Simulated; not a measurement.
## MgO (Fm-3m): V_O-V_Mg, q = 0

Aim: the structure, spin and electronic states of V_O-V_Mg in MgO (Fm-3m) with charge 0. The model is a cell of 54 host atoms with 1 O and 1 Mg taken out.

Main program and level: unnamed code; plane-wave PAW DFT, r2SCAN; relaxation and single points of a defect supercell.

## (1) The structure

The cell holds 52 atoms: 26 Mg and 26 O. Cell: a = 8.925 Å, b = 8.925 Å, c = 8.925 Å, α = 60.0°, β = 60.0°, γ = 60.0°. It derives from MgO (space group Fm-3m). Nearest the centre at fractional (0.417, 0.583, 0.583): Mg28 at 2.35 Å, Mg32 at 2.35 Å, O12 at 2.35 Å, Mg45 at 2.35 Å, Mg49 at 2.35 Å, O29 at 2.35 Å, O16 at 2.35 Å, O33 at 2.35 Å.

Screening for the image-charge correction: ε∞ = 3.24, ε0 = 10.37, from a response run on this crystal (DFPT, PBEsol) at that run's own cell.

The cell's shortest repeat is 8.9 Å.

The run is spin-polarised, with the moment locked to 2 μB.

## (2) Geometry, r2SCAN

Each atom starts 0.05 Å or so off its site in a random direction: a symmetric start keeps its symmetry, and would miss off-centre moves and Jahn–Teller distortions. Forces are taken at one point at (¼, ¼, ¼). The moment is locked at 2 μB to get this spin state; other moments, where tried, are runs of their own.

Input file q0_M2.relax/input.yaml:

```yaml
crystal:
  lattice:
    - [0.0, 6.31124291, 6.31124291]
    - [6.31124291, 0.0, 6.31124291]
    - [6.31124291, 6.31124291, 0.0]
  atoms:
    - { symbol: Mg, position: [0.0, 0.0, 0.0] }
    - { symbol: O, position: [0.16666667, 0.16666667, 0.16666667] }
    - { symbol: Mg, position: [0.0, 0.0, 0.33333333] }
    - { symbol: O, position: [0.16666667, 0.16666667, 0.5] }
    - { symbol: Mg, position: [0.0, 0.0, 0.66666667] }
    - { symbol: O, position: [0.16666667, 0.16666667, 0.83333333] }
    - { symbol: Mg, position: [0.0, 0.33333333, 0.0] }
    - { symbol: O, position: [0.16666667, 0.5, 0.16666667] }
    - { symbol: Mg, position: [0.0, 0.33333333, 0.33333333] }
    - { symbol: O, position: [0.16666667, 0.5, 0.5] }
    - { symbol: Mg, position: [0.0, 0.33333333, 0.66666667] }
    - { symbol: O, position: [0.16666667, 0.5, 0.83333333] }
    - { symbol: Mg, position: [0.0, 0.66666667, 0.0] }
    - { symbol: O, position: [0.16666667, 0.83333333, 0.16666667] }
    - { symbol: Mg, position: [0.0, 0.66666667, 0.33333333] }
    - { symbol: O, position: [0.16666667, 0.83333333, 0.5] }
    - { symbol: Mg, position: [0.0, 0.66666667, 0.66666667] }
    - { symbol: O, position: [0.16666667, 0.83333333, 0.83333333] }
    - { symbol: Mg, position: [0.33333333, 0.0, 0.0] }
    - { symbol: O, position: [0.5, 0.16666667, 0.16666667] }
    - { symbol: Mg, position: [0.33333333, 0.0, 0.33333333] }
    - { symbol: O, position: [0.5, 0.16666667, 0.5] }
    - { symbol: Mg, position: [0.33333333, 0.0, 0.66666667] }
    - { symbol: O, position: [0.5, 0.16666667, 0.83333333] }
    - { symbol: Mg, position: [0.33333333, 0.33333333, 0.0] }
    - { symbol: O, position: [0.5, 0.5, 0.16666667] }
    - { symbol: Mg, position: [0.33333333, 0.33333333, 0.33333333] }
    - { symbol: Mg, position: [0.33333333, 0.33333333, 0.66666667] }
    - { symbol: O, position: [0.5, 0.5, 0.83333333] }
    - { symbol: Mg, position: [0.33333333, 0.66666667, 0.0] }
    - { symbol: O, position: [0.5, 0.83333333, 0.16666667] }
    - { symbol: Mg, position: [0.33333333, 0.66666667, 0.33333333] }
    - { symbol: O, position: [0.5, 0.83333333, 0.5] }
    - { symbol: O, position: [0.5, 0.83333333, 0.83333333] }
    - { symbol: Mg, position: [0.66666667, 0.0, 0.0] }
    - { symbol: O, position: [0.83333333, 0.16666667, 0.16666667] }
    - { symbol: Mg, position: [0.66666667, 0.0, 0.33333333] }
    - { symbol: O, position: [0.83333333, 0.16666667, 0.5] }
    - { symbol: Mg, position: [0.66666667, 0.0, 0.66666667] }
    - { symbol: O, position: [0.83333333, 0.16666667, 0.83333333] }
    - { symbol: Mg, position: [0.66666667, 0.33333333, 0.0] }
    - { symbol: O, position: [0.83333333, 0.5, 0.16666667] }
    - { symbol: Mg, position: [0.66666667, 0.33333333, 0.33333333] }
    - { symbol: O, position: [0.83333333, 0.5, 0.5] }
    - { symbol: Mg, position: [0.66666667, 0.33333333, 0.66666667] }
    - { symbol: O, position: [0.83333333, 0.5, 0.83333333] }
    - { symbol: Mg, position: [0.66666667, 0.66666667, 0.0] }
    - { symbol: O, position: [0.83333333, 0.83333333, 0.16666667] }
    - { symbol: Mg, position: [0.66666667, 0.66666667, 0.33333333] }
    - { symbol: O, position: [0.83333333, 0.83333333, 0.5] }
    - { symbol: Mg, position: [0.66666667, 0.66666667, 0.66666667] }
    - { symbol: O, position: [0.83333333, 0.83333333, 0.83333333] }
  host:
    repeats: [3, 3, 3]
    atoms:
      - { symbol: Mg, position: [0.0, 0.0, 0.0] }
      - { symbol: O, position: [0.5, 0.5, 0.5] }
basis:
  ecutwfc: 500
  xc_grid: 2
hamiltonian:
  xc: r2scan
  pseudopotentials: { kind: paw, paw: { folder: soft_1 } }
kpoints:
  mp_grid: { grid: [1, 1, 1], shift: [0.25, 0.25, 0.25] }
magnetization:
  spin_polarized: true
  initial_magnetization: 2
  spin_locking: { lock_magnetization: hard }
scf:
  occupations: { method: fixed }
  max_iter: 80
output:
  forces: true
  charged_corrections:
    epsilon: 3.24
    static_epsilon: 10.37
    defect_position: [0.416667, 0.583333, 0.583333]
relax:
  f_tol: 0.02
  max_steps: 80
  random_displacement: { amplitude: 0.05, seed: 9588 }
checkpoint:
  write: "../q0_M2.relax.run"
  compress: false
  write_wavefunctions: true
  write_every: 100000
```

Run with:

```console
> dft run input.yaml --threads 4 --pin off --max-ram 7536MiB --backend cpu --events-out ev --progress --plain --runs-dir out
```

Numbers of over 12 decimals in the logs are rounded to 6 here.

Output:

```text
[... repeated set-up lines and file paths are left out, and long positions are rounded to six places ...]
Warning: This run holds its total moment fixed (magnetization.spin_locking.lock_magnetization: hard) and mixes its density by anderson or broyden (scf.mixing.algorithm, typed or taken by auto). [...]
Engine: dft, aarch64-unknown-linux-gnu
Pseudopotentials: kind: paw
Pseudopotential: Mg, paw, valence charge 10, recommended cutoff 500 eV (meta_gga), soft_1/Mg.paw
Pseudopotential: O, paw, valence charge 6, recommended cutoff 500 eV (meta_gga), soft_1/O.paw
Functional definition: r2SCAN
  parameter k0 = 0.174
  parameter k1 = 0.065
  parameter a1 = 4.9479
  exchange = r2scan_x(k0 = k0, k1 = k1, a1 = a1)
  correlation = r2scan_c
Crystal: 52 atoms, lattice volume = 502.776 Å³
Basis set: ecut = 500 eV, 12675 PW (Γ), exchange–correlation on 144×144×144 points (8 copies of the dense FFT grid, shifted against one another)
Bands: 261, of which v1, the nominal top of the filled ones, is band 208 counted from 1 (207 counted from 0)
Symmetry: 1 space group operations
k-points: 1
Non-local potential: Mg, projectors of the file, l = 0: 3, l = 1: 2, l = 2: 1
Non-local potential: O, projectors of the file, l = 0: 2, l = 1: 2, l = 2: 1
PAW form: soft (Blöchl's): semilocal exchange-correlation on the pseudo side does not see the compensation charge
PAW frozen core: Mg, regenerated for the run's functional (the file was generated under x = pbe(κ = 0.804, μ = 0.219515), c = pbe(β = 0.066725))
PAW frozen core: O, regenerated for the run's functional (the file was generated under x = pbe(κ = 0.804, μ = 0.219515), c = pbe(β = 0.066725))
PAW one-centre angular grid: Mg, 302 points (default); XC on 224 Gauss nodes
PAW one-centre angular grid: O, 302 points (default); XC on 160 Gauss nodes
Initial density: superposition of atomic densities (chi_scale 0.1, normalization cell, long waves kept (reshape's long-wave potential 0.29 eV rms))
Starting moments: Σ|m| = 2 μB on 52 of 52 sites
Initial wavefunctions: pseudopotential atomic-orbital guess
Functional: x = r2scan, c = r2scan; τ floored in thin density (d = 2e-4 eV/Å³)
SCF iter   1: F=—  HF=-64936.749862 eV  |F-HF|=—  |Δ(HF+E_count)|=         —  Δρ=4.64e-2 (↑3.57e-2 ↓4.64e-2)  dr2=1.86e1  dr2_τ=4.48e-1  dr2_m=5.35e-1  M=2.000 μB ∫|m|=2.085 μB  β_m=1.20  ethr=3.10e-3  ⟨swp⟩=5.0  Hψ=1513  notcnv=0  defer=98
preconditioner: auto → Resta (q_TF=auto, 2.643 Å⁻¹)  ε∞=3.1  [insulator: Δε(μ)=0.137 eV  Ē_g=16.652 eV  n_scr=168 (ndim 8)  ℏωp=23.9 eV  f_vac=0.003  ε∞_Penn≈3.1]
spin=Collinear: Resta preconditioning applied to the charge; magnetization (m = ρ↑ − ρ↓) channel mixes plain (no charge-response kernel on spin).
SCF iter   2: F=—  HF=-64942.398344 eV  |F-HF|=—  |Δ(HF+E_count)|=    5.65e0  Δρ=2.83e-2 (↑2.83e-2 ↓2.69e-2)  dr2=9.36e0  dr2_τ=9.20e-2  dr2_m=7.34e-3  M=2.000 μB ∫|m|=2.238 μB  β_m=1.20  ethr=3.10e-3  ⟨swp⟩=4.0  Hψ=980  notcnv=0  defer=101  κ⁻¹=1.0e0(r=1)
SCF iter   3: F=—  HF=-64946.057677 eV  |F-HF|=—  |Δ(HF+E_count)|=    3.66e0  Δρ=2.61e-2 (↑1.10e-2 ↓2.61e-2)  dr2=5.31e0  dr2_τ=1.01e-1  dr2_m=5.72e-1  M=2.000 μB ∫|m|=2.337 μB  β_m=1.20  ethr=2.25e-3  ⟨swp⟩=2.0  Hψ=861  notcnv=0  defer=100  κ⁻¹=1.2e-1(r=2)
SCF iter   4: F=—  HF=-64946.251345 eV  |F-HF|=—  |Δ(HF+E_count)|=   1.94e-1  Δρ=1.76e-2 (↑1.06e-2 ↓1.76e-2)  dr2=3.27e0  dr2_τ=4.29e-2  dr2_m=1.41e-1  M=2.000 μB ∫|m|=2.276 μB  β_m=1.20  ethr=1.28e-3  ⟨swp⟩=2.0  Hψ=579  notcnv=0  defer=101  κ⁻¹=3.2e-2(r=3)
SCF iter   5: F=—  HF=-64946.859565 eV  |F-HF|=—  |Δ(HF+E_count)|=   6.08e-1  Δρ=1.47e-2 (↑6.20e-3 ↓1.47e-2)  dr2=1.53e0  dr2_τ=3.86e-2  dr2_m=2.45e-1  M=2.000 μB ∫|m|=2.228 μB  β_m=1.20  ethr=7.85e-4  ⟨swp⟩=2.5  Hψ=656  notcnv=0  defer=101  κ⁻¹=1.4e-2(r=4)
SCF iter   6: F=—  HF=-64947.082225 eV  |F-HF|=—  |Δ(HF+E_count)|=   2.23e-1  Δρ=5.57e-3 (↑4.16e-3 ↓5.57e-3)  dr2=3.47e-1  dr2_τ=6.07e-3  dr2_m=1.96e-2  M=2.000 μB ∫|m|=2.201 μB  β_m=1.20  ethr=3.69e-4  ⟨swp⟩=2.5  Hψ=673  notcnv=0  defer=101  κ⁻¹=1.3e-2(r=5)
SCF iter   7: F=—  HF=-64947.240396 eV  |F-HF|=—  |Δ(HF+E_count)|=   1.58e-1  Δρ=1.71e-2 (↑2.39e-3 ↓1.71e-2)  dr2=1.79e0  dr2_τ=3.56e-2  dr2_m=3.35e-1  M=2.000 μB ∫|m|=2.229 μB  β_m=1.20  ethr=8.34e-5  ⟨swp⟩=2.5  Hψ=595  notcnv=0  defer=102  κ⁻¹=4.2e-3(r=6)
SCF iter   8: F=—  HF=-64947.215599 eV  |F-HF|=—  |Δ(HF+E_count)|=   2.48e-2  Δρ=1.10e-2 (↑2.26e-3 ↓1.10e-2)  dr2=7.76e-1  dr2_τ=1.42e-2  dr2_m=1.31e-1  M=2.000 μB ∫|m|=2.201 μB  β_m=1.20  ethr=8.34e-5  ⟨swp⟩=2.0  Hψ=512  notcnv=0  defer=102  κ⁻¹=6.1e-4(r=7)
SCF iter   9: F=—  HF=-64947.223133 eV  |F-HF|=—  |Δ(HF+E_count)|=   7.53e-3  Δρ=1.19e-2 (↑1.90e-3 ↓1.19e-2)  dr2=9.30e-1  dr2_τ=1.62e-2  dr2_m=1.58e-1  M=2.000 μB ∫|m|=2.212 μB  β_m=1.20  ethr=8.34e-5  ⟨swp⟩=2.0  Hψ=595  notcnv=0  defer=102  κ⁻¹=5.5e-4(r=8)
SCF iter  10: F=—  HF=-64947.224868 eV  |F-HF|=—  |Δ(HF+E_count)|=   1.73e-3  Δρ=7.56e-3 (↑1.64e-3 ↓7.56e-3)  dr2=3.83e-1  dr2_τ=6.84e-3  dr2_m=6.42e-2  M=2.000 μB ∫|m|=2.205 μB  β_m=1.20  ethr=8.34e-5  ⟨swp⟩=2.0  Hψ=513  notcnv=0  defer=102  κ⁻¹=5.9e-4(r=8)
SCF iter  11: F=—  HF=-64947.243805 eV  |F-HF|=—  |Δ(HF+E_count)|=   1.89e-2  Δρ=9.74e-3 (↑1.02e-3 ↓9.74e-3)  dr2=6.22e-1  dr2_τ=1.06e-2  dr2_m=1.08e-1  M=2.000 μB ∫|m|=2.229 μB  β_m=1.20  ethr=8.34e-5  ⟨swp⟩=2.0  Hψ=511  notcnv=0  defer=102  κ⁻¹=1.3e-3(r=8)
SCF iter  12: F=—  HF=-64947.236671 eV  |F-HF|=—  |Δ(HF+E_count)|=   7.13e-3  Δρ=7.77e-3 (↑9.79e-4 ↓7.77e-3)  dr2=4.02e-1  dr2_τ=6.72e-3  dr2_m=6.80e-2  M=2.000 μB ∫|m|=2.215 μB  β_m=1.20  ethr=8.34e-5  ⟨swp⟩=1.5  Hψ=492  notcnv=0  defer=97  κ⁻¹=3.1e-4(r=8)
SCF iter  13: F=—  HF=-64947.228212 eV  |F-HF|=—  |Δ(HF+E_count)|=   8.46e-3  Δρ=5.27e-3 (↑6.19e-4 ↓5.27e-3)  dr2=1.90e-1  dr2_τ=3.09e-3  dr2_m=3.15e-2  M=2.000 μB ∫|m|=2.200 μB  β_m=1.20  ethr=8.34e-5  ⟨swp⟩=2.0  Hψ=429  notcnv=0  defer=102  κ⁻¹=4.0e-4(r=8)
SCF iter  14: F=—  HF=-64947.225753 eV  |F-HF|=—  |Δ(HF+E_count)|=   2.46e-3  Δρ=2.61e-3 (↑3.49e-4 ↓2.61e-3)  dr2=4.32e-2  dr2_τ=6.96e-4  dr2_m=7.57e-3  M=2.000 μB ∫|m|=2.184 μB  β_m=1.20  ethr=4.56e-5  ⟨swp⟩=2.0  Hψ=501  notcnv=0  defer=102  κ⁻¹=1.9e-4(r=8)
SCF iter  15: F=—  HF=-64947.226298 eV  |F-HF|=—  |Δ(HF+E_count)|=   5.45e-4  Δρ=3.03e-3 (↑3.39e-4 ↓3.03e-3)  dr2=6.37e-2  dr2_τ=1.01e-3  dr2_m=1.08e-2  M=2.000 μB ∫|m|=2.189 μB  β_m=1.20  ethr=1.04e-5  ⟨swp⟩=2.0  Hψ=430  notcnv=0  defer=102  κ⁻¹=3.2e-4(r=8)
SCF iter  16: F=—  HF=-64947.227918 eV  |F-HF|=—  |Δ(HF+E_count)|=   1.62e-3  Δρ=6.26e-3 (↑1.98e-4 ↓6.26e-3)  dr2=2.59e-1  dr2_τ=4.18e-3  dr2_m=4.50e-2  M=2.000 μB ∫|m|=2.189 μB  β_m=1.20  ethr=1.04e-5  ⟨swp⟩=2.0  Hψ=434  notcnv=0  defer=102  κ⁻¹=1.1e-4(r=8)
[...]
SCF iter   7: F=—  HF=-64948.748558 eV  |F-HF|=—  |Δ(HF+E_count)|=   7.17e-7  Δρ=4.25e-4 (↑2.69e-5 ↓4.25e-4)  dr2=1.35e-3  dr2_τ=1.99e-5  dr2_m=2.05e-4  M=2.000 μB ∫|m|=2.177 μB  β_m=1.20  ethr=1.72e-8  ⟨swp⟩=2.0  Hψ=546  notcnv=0  defer=98  κ⁻¹=9.6e-6(r=6)
SCF iter   8: F=—  HF=-64948.748537 eV  |F-HF|=—  |Δ(HF+E_count)|=   2.13e-5  Δρ=1.22e-4 (↑1.56e-5 ↓1.22e-4)  dr2=1.09e-4  dr2_τ=1.62e-6  dr2_m=1.78e-5  M=2.000 μB ∫|m|=2.177 μB  β_m=1.20  ethr=1.72e-8  ⟨swp⟩=2.0  Hψ=506  notcnv=0  defer=98  κ⁻¹=5.1e-6(r=7)
SCF iter   9: F=—  HF=-64948.748535 eV  |F-HF|=—  |Δ(HF+E_count)|=   2.21e-6  Δρ=2.77e-5 (↑8.24e-6 ↓2.77e-5)  dr2=6.00e-6  dr2_τ=9.71e-8  dr2_m=8.65e-7  M=2.000 μB ∫|m|=2.177 μB  β_m=1.20  ethr=1.72e-8  ⟨swp⟩=1.0  Hψ=424  notcnv=0  defer=98  κ⁻¹=2.0e-6(r=8)
SCF iter  10: F=—  HF=-64948.748535 eV  |F-HF|=—  |Δ(HF+E_count)|=   4.02e-8  Δρ=8.13e-6 (↑4.11e-6 ↓8.13e-6)  dr2=5.39e-7  dr2_τ=7.46e-9  dr2_m=4.53e-8  M=2.000 μB ∫|m|=2.177 μB  β_m=1.20  ethr=1.44e-9  ⟨swp⟩=1.5  Hψ=504  notcnv=0  defer=98  κ⁻¹=2.3e-6(r=8)
SCF iter  11: F=—  HF=-64948.748535 eV  |F-HF|=—  |Δ(HF+E_count)|=   7.68e-8  Δρ=1.45e-5 (↑2.47e-6 ↓1.45e-5)  dr2=1.52e-6  dr2_τ=2.16e-8  dr2_m=2.28e-7  M=2.000 μB ∫|m|=2.177 μB  β_m=1.20  ethr=1.30e-10  ⟨swp⟩=2.0  Hψ=465  notcnv=0  defer=98  κ⁻¹=2.4e-7(r=8)
SCF iter  12: F=—  HF=-64948.748535 eV  |F-HF|=—  |Δ(HF+E_count)|=   6.57e-9  Δρ=2.68e-6 (↑1.29e-6 ↓2.68e-6)  dr2=5.22e-8  dr2_τ=9.39e-10  dr2_m=6.29e-9  M=2.000 μB ∫|m|=2.177 μB  β_m=1.20  ethr=2.40e-11  ⟨swp⟩=2.0  Hψ=1259  notcnv=0  κ⁻¹=4.3e-6(r=8)
SCF iter  13: F=—  HF=-64948.748535 eV  |F-HF|=—  |Δ(HF+E_count)|=   5.21e-9  Δρ=1.12e-6 (↑5.46e-7 ↓1.12e-6)  dr2=9.48e-9  dr2_τ=1.75e-10  dr2_m=1.23e-9  M=2.000 μB ∫|m|=2.177 μB  β_m=1.20  ethr=1.25e-11  ⟨swp⟩=3.0  Hψ=985  notcnv=0  κ⁻¹=8.0e-7(r=8)
SCF iter  14: F=-64948.748535 eV  HF=-64948.748535 eV  |F-HF|=1.26e-9  |Δ(HF+E_count)|=   1.09e-9  Δρ=6.03e-7 (↑2.46e-7 ↓6.03e-7)  dr2=2.69e-9  dr2_τ=5.32e-11  dr2_m=3.29e-10  M=2.000 μB ∫|m|=2.177 μB  ethr=2.28e-12  ⟨swp⟩=2.0  Hψ=946  notcnv=0
SCF 8 converged in 14 iterations: F = -64948.748535 eV  dr2 = 2.69e-9
relax step   8: F+E_penalty+E_count = -64948.74853501 eV  Δ(F+E_penalty+E_count) = -4.717e-5 eV  max|allowed force component| = 3.620e-3 eV/Å  Δτ_max = 0.0014 Å  (14 SCF iters, accepted)
NSCF: frozen V_eff on 1 k-points
the band table was solved once a step of the walk had ended and its energy, with any forces and stress, was formed, with the checks that follow a solve (2242 applications of the Hamiltonian). They found nothing against the state; [...]
iter 1 solved again at ethr=1.00e-12 eV; its pass at ethr=3.10e-3 eV (dr2=2.22e-9 eV) is discarded
SCF iter   1: F=—  HF=-64948.748535 eV  |F-HF|=—  |Δ(HF+E_count)|=         —  Δρ=6.01e-7 (↑2.46e-7 ↓6.01e-7)  dr2=2.69e-9  dr2_τ=5.31e-11  dr2_m=3.22e-10  M=2.000 μB ∫|m|=2.177 μB  β_m=1.20  ethr=1.00e-12  ⟨swp⟩=2.0  Hψ=1852  notcnv=0
SCF iter   2: F=—  HF=-64948.748535 eV  |F-HF|=—  |Δ(HF+E_count)|=  8.00e-11  Δρ=7.97e-7 (↑2.42e-7 ↓7.97e-7)  dr2=3.37e-9  dr2_τ=1.05e-10  dr2_m=9.29e-10  M=2.000 μB ∫|m|=2.177 μB  β_m=1.20  ethr=1.00e-12  ⟨swp⟩=2.0  Hψ=928  notcnv=0  κ⁻¹=1.0e0(r=1)
SCF iter   3: F=-64948.748535 eV  HF=-64948.748535 eV  |F-HF|=1.75e-9  |Δ(HF+E_count)|=  1.31e-10  Δρ=5.95e-7 (↑1.74e-7 ↓5.95e-7)  dr2=2.81e-9  dr2_τ=4.50e-11  dr2_m=3.72e-10  M=2.000 μB ∫|m|=2.177 μB  ethr=1.00e-12  ⟨swp⟩=2.0  Hψ=838  notcnv=0
SCF 9 converged in 3 iterations: F = -64948.748535 eV  dr2 = 2.81e-9
NSCF: frozen V_eff on 1 k-points
the band table was solved once a step of the walk had ended and its energy, with any forces and stress, was formed, with the checks that follow a solve (1564 applications of the Hamiltonian). They found nothing against the state; [...]
SCF converged after 3 iterations
Stability not checked: this state was not tested for a lower state beside it, because the mixer in use, unlike msr1, does not test its closes by its own steps (another_mixer; see scf.mixing.algorithm and scf.lower_state_search)
Magnetization: 2.0000 μB (209.0000 up, 207.0000 down)
Absolute magnetization: 2.1686 μB (∫|ρ↑−ρ↓|, with the PAW one-centre terms)
Spin contamination: 0.0044 ħ² per cell (⟨S²⟩ above its minimum at these occupations)
Per-site moments (μB) at R_I (Å): [(0.000740287, 0.832934), (0.026323, 0.865283), (0.00094574, 0.823627), [... 49 left out ...]
Free energy (F): -64948.748535 eV
Harris-Foulkes:  -64948.748535 eV  (|F-HF|=1.75e-9)
Internal energy: -64948.748535 eV  (E = F + TS)
E sigma→0 (E₀):  -64948.748535 eV
Fermi energy:    8.388574 (↑ 9.446450, ↓ 7.300903) eV
--- Per-component energies (eV) ---
  E_band       = -8344.168984
  E_kinetic    = 6351.407060
  E_local      = -46176.875081  (includes V_loc(G=0)·N_el)
  E_nonlocal   = 6414.973306
  E_hartree    = 15600.069453
  E_xc         = -2561.569931
  E_vxc        = -3690.865229  (∫ρ·V_xc dr)
  E_paw        = -12198.453719  (= ΣΔE_a)
  E_vpaw       = -2679.392830  (= ΣTr[D̂ρ^β])
  E_aug_tail   = 0.006966  (compensation charges beyond the density's cutoff)
  E_vtau       = 236.437906  (kinetic-family band-sum trace: ∫τ·v_τ [+ j·A + Jᵃ·Aᵃ] dr)
  E_ewald      = -32376.794709
  E_core_change = -1.511879  (= ΣΔE_core)
  E_smearing   = -0.000000  (= −TS)
  E_closure    = 0.000000  (closes the sum)
  Σ components = -64948.748535   (vs F -64948.748535, Δ=0.00e0)
--- Forces (eV/Å), atoms counted from 1 ---
  atom   1  Mg     0.00235024     0.00286053    -0.00068436
  atom   2  O     -0.00168592    -0.00141964     0.00070626
  [... 7 atoms left out ...]
  atom  10  O     -0.00075239    -0.00076128     0.00002825
  [... 1 atom left out ...]
  atom  12  O      0.00002052    -0.00094044     0.00057951
  [... 3 atoms left out ...]
  atom  16  O     -0.00065526    -0.00021932    -0.00138306
  [... 8 atoms left out ...]
  atom  25  Mg    -0.00031966     0.00207714    -0.00070084
  [... 2 atoms left out ...]
  atom  28  Mg    -0.00044546    -0.00013055    -0.00002295
  atom  29  O      0.00056377    -0.00228561    -0.00013143
  [... 2 atoms left out ...]
  atom  32  Mg    -0.00012354    -0.00110409    -0.00080459
  atom  33  O      0.00085556    -0.00049089    -0.00346409
  [... 11 atoms left out ...]
  atom  45  Mg    -0.00127091     0.00056637    -0.00032329
  [... 3 atoms left out ...]
  atom  49  Mg    -0.00207563     0.00017880     0.00019760
  [... 3 atoms left out ...]
  max |Σ_I F_I| component: 1.08e-2 eV/Å
--- Band table (eV) ---
  k-point 0 ↑: bands = ["-68.0270", "-67.9539", "-67.9386", "-67.9301", [... 253 left out ...] "20.7227", "20.7898", "20.8490", "20.8928"]
  k-point 0 ↓: bands = ["-68.0186", "-67.9424", "-67.9300", "-67.9219", [... 253 left out ...] "20.7923", "20.8427", "20.8911", "20.9356"]
--- Relaxed structure (8 steps of the walk, 7 accepted, 0 SCFs on fresh bases) ---
  F+E_penalty+E_count = -64948.74853501 eV   max|allowed force component| = 3.620e-3 eV/Å
  atoms:
    - { symbol: Mg, position: [-0.000609, 0.002334, 0.000158] }
    - { symbol: O, position: [0.166577, 0.166675, 0.165859] }
    [... 7 atoms left out ...]
    - { symbol: O, position: [0.168605, 0.500027, 0.498941] }
    [... 1 atom left out ...]
    - { symbol: O, position: [0.158774, 0.489581, 0.840781] }
    [... 3 atoms left out ...]
    - { symbol: O, position: [0.158665, 0.841849, 0.487677] }
    [... 8 atoms left out ...]
    - { symbol: Mg, position: [0.333645, 0.340525, -0.008374] }
    [... 2 atoms left out ...]
    - { symbol: Mg, position: [0.324486, 0.330784, 0.675170] }
    - { symbol: O, position: [0.511532, 0.488336, 0.842352] }
    [... 2 atoms left out ...]
    - { symbol: Mg, position: [0.324202, 0.675823, 0.329310] }
    - { symbol: O, position: [0.509243, 0.840299, 0.489933] }
    [... 11 atoms left out ...]
    - { symbol: Mg, position: [0.670232, 0.329285, 0.676107] }
    [... 3 atoms left out ...]
    - { symbol: Mg, position: [0.670122, 0.672894, 0.329570] }
    [... 3 atoms left out ...]
```

Elapsed: 6.1 min, on 4 threads of Arm Neoverse V1, shared host; peak memory 2.3 GiB; 24 min of CPU time.

[end of part 1 of 2]

[Logs are printed without paths, hosts, clocks, repeated set-up lines and the standing remarks that a program may print on its own settings, such as how far it seeks lower states.]

[Hosts, paths, dates, database ids (printed as entryN), source tags and the programs' standing remarks are cut or masked in the printed files.]

[A defect's name tells the site on which it was built; relaxed atoms can leave that site.]

[For some hosts the program warned that the k-mesh of the response run may be too coarse for force constants and the static dielectric constant; such warnings are not shown here.]
